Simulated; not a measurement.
# Calculated records

**Lattice dynamics of BeSe (F-43m)**

It takes space group F-43m (No. 216, cubic). The conventional cell has a = 5.081 Å, b = 5.081 Å, c = 5.081 Å, α = 90.00°, β = 90.00°, γ = 90.00°. Nearest to Be lie 4 Se at 2.20 Å. Nearest to Se lie 4 Be at 2.20 Å. Farther neighbours and most contacts between anions are not listed.

```yaml
method: DFT LDA, scalar-relativistic, plane waves, PAW; PAW set soft_1
program: unnamed code
settings_of_one_run: cutoff 420 eV, 12×12×12 k-mesh, 4×4×4 q-mesh, fixed occupations, PAW set soft 1
cost: 5 runs, 2.7 min in all on 4 threads of AMD EPYC 7R13 (Zen 3), shared host (the runs of this entry)
notes: The database entry behind the starting cell differs from later determinations by our own check (about 1.3 % short). The program’s warnings: phonon interpolation lacks quadrupole term. The program warns that the interpolation holds no quadrupole term, so branches close to Γ can be off in this crystal. The PAW files were made for PBE and serve the other functionals too. With the macroscopic field of the longitudinal modes the top of the zone-centre spectrum lies at 582 cm⁻¹, against 522 cm⁻¹ without it. These are harmonic frequencies at zero temperature: anharmonic shifts, linewidths and thermal expansion are left out.
space_group_after_relaxation_within_0p01_a: F-43m
volume_per_atom: 16.4 Å³
gap_on_the_k_mesh: 2.40 eV
highest_optical_mode_at_the_zone_centre_no_lo_to_term: 522 cm⁻¹
top_of_the_zone_centre_spectrum_with_the_field: 582 cm⁻¹
lowest_optical_zone_centre_mode: 522 cm⁻¹
mean_high_frequency_dielectric_constant: 6.11
mean_static_dielectric_constant: 7.61
largest_born_charge_third_of_the_trace: 1.48 e
lowest_mode_on_the_q_mesh_acoustic_modes_at_gamma_apart: 77.5 cm⁻¹
highest_frequency_on_the_path_or_at_a_solved_wavevector: 622 cm⁻¹
zero_point_energy_per_atom: 62.6 meV
heat_capacity_at_300_k: 19.5 J/(mol atoms K)
vibrational_entropy_at_300_k: 21.4 J/(mol atoms K)
debye_temperature_second_moment: 719 K
imaginary_modes_on_the_4x4x4_q_mesh: none
```

The structure is a minimum as far as tested: no mode is imaginary at the 8 irreducible wavevectors of the 4×4×4 mesh, and the softest away from the acoustic zeros lies at 78 cm⁻¹. Without the field, the optical modes at Γ form one degenerate level at 522 cm⁻¹.

[Logs are printed without paths, hosts, clocks, repeated set-up lines and the standing remarks that a program may print on its own settings, such as how far it seeks lower states.]

[Hosts, paths, dates, database ids (printed as entryN), source tags and the programs' standing remarks are cut or masked in the printed files.]
